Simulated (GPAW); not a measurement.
Planning a run of GPAW 26.7.0 on AlGaN2 (P-4m2). The input:

```python
import json
import numpy as np
from gpaw.mpi import world
from gpaw.response.g0w0 import G0W0

gw = G0W0('full.gpw',
    filename='gw',
    kpts=[0],
    bands=(6, 10),
    ecut=100,
    nbands=99,
    integrate_gamma='WS',
    ppa=True)
gw.calculate()
res = {mode: {k: v for k, v in r.items() if k != 'sigma_eskwn'}
       for mode, r in gw.all_results.items()}

if world.rank == 0:
    with open('result.json', 'w') as f:
        json.dump(res, f, default=lambda x: x.tolist())
```

```sh
mpirun -n 4 gpaw python run.py
```

The stored states that it reads are on a 4×4×4 mesh. The structure is tetragonal, space group P-4m2 (No. 115). The conventional cell has a = 3.141 Å, b = 3.141 Å, c = 4.424 Å, α = 90.00°, β = 90.00°, γ = 90.00°. Nearest to Al lie 4 N at 1.89 Å. Nearest to Ga lie 4 N at 1.95 Å. Nearest to N lie 2 Al at 1.89 Å and 2 Ga at 1.95 Å. Farther neighbours and most contacts between anions are not listed.

Q: How long will it take on 4 MPI ranks of Arm Neoverse V2, shared host, and how much memory?

It took 22 s; on shared hardware allow 11 s to 43 s. Peak host memory was 1.1 GiB.

The screening grows as filled bands × empty bands × pairs of k points, times the square of the screening basis for the matrix.

[Paths, hosts, dates, memory and timing lines, banners, echoed tables and standing remarks are left out of the program output.]

[Logs are printed without paths, hosts, clocks, repeated set-up lines and the standing remarks that a program may print on its own settings, such as how far it seeks lower states.]

[Runs of the session that timed out or met a known fault of the program may be left out.]

[Hosts, paths, dates, database ids (printed as entryN), source tags and the programs' standing remarks are cut or masked in the printed files.]
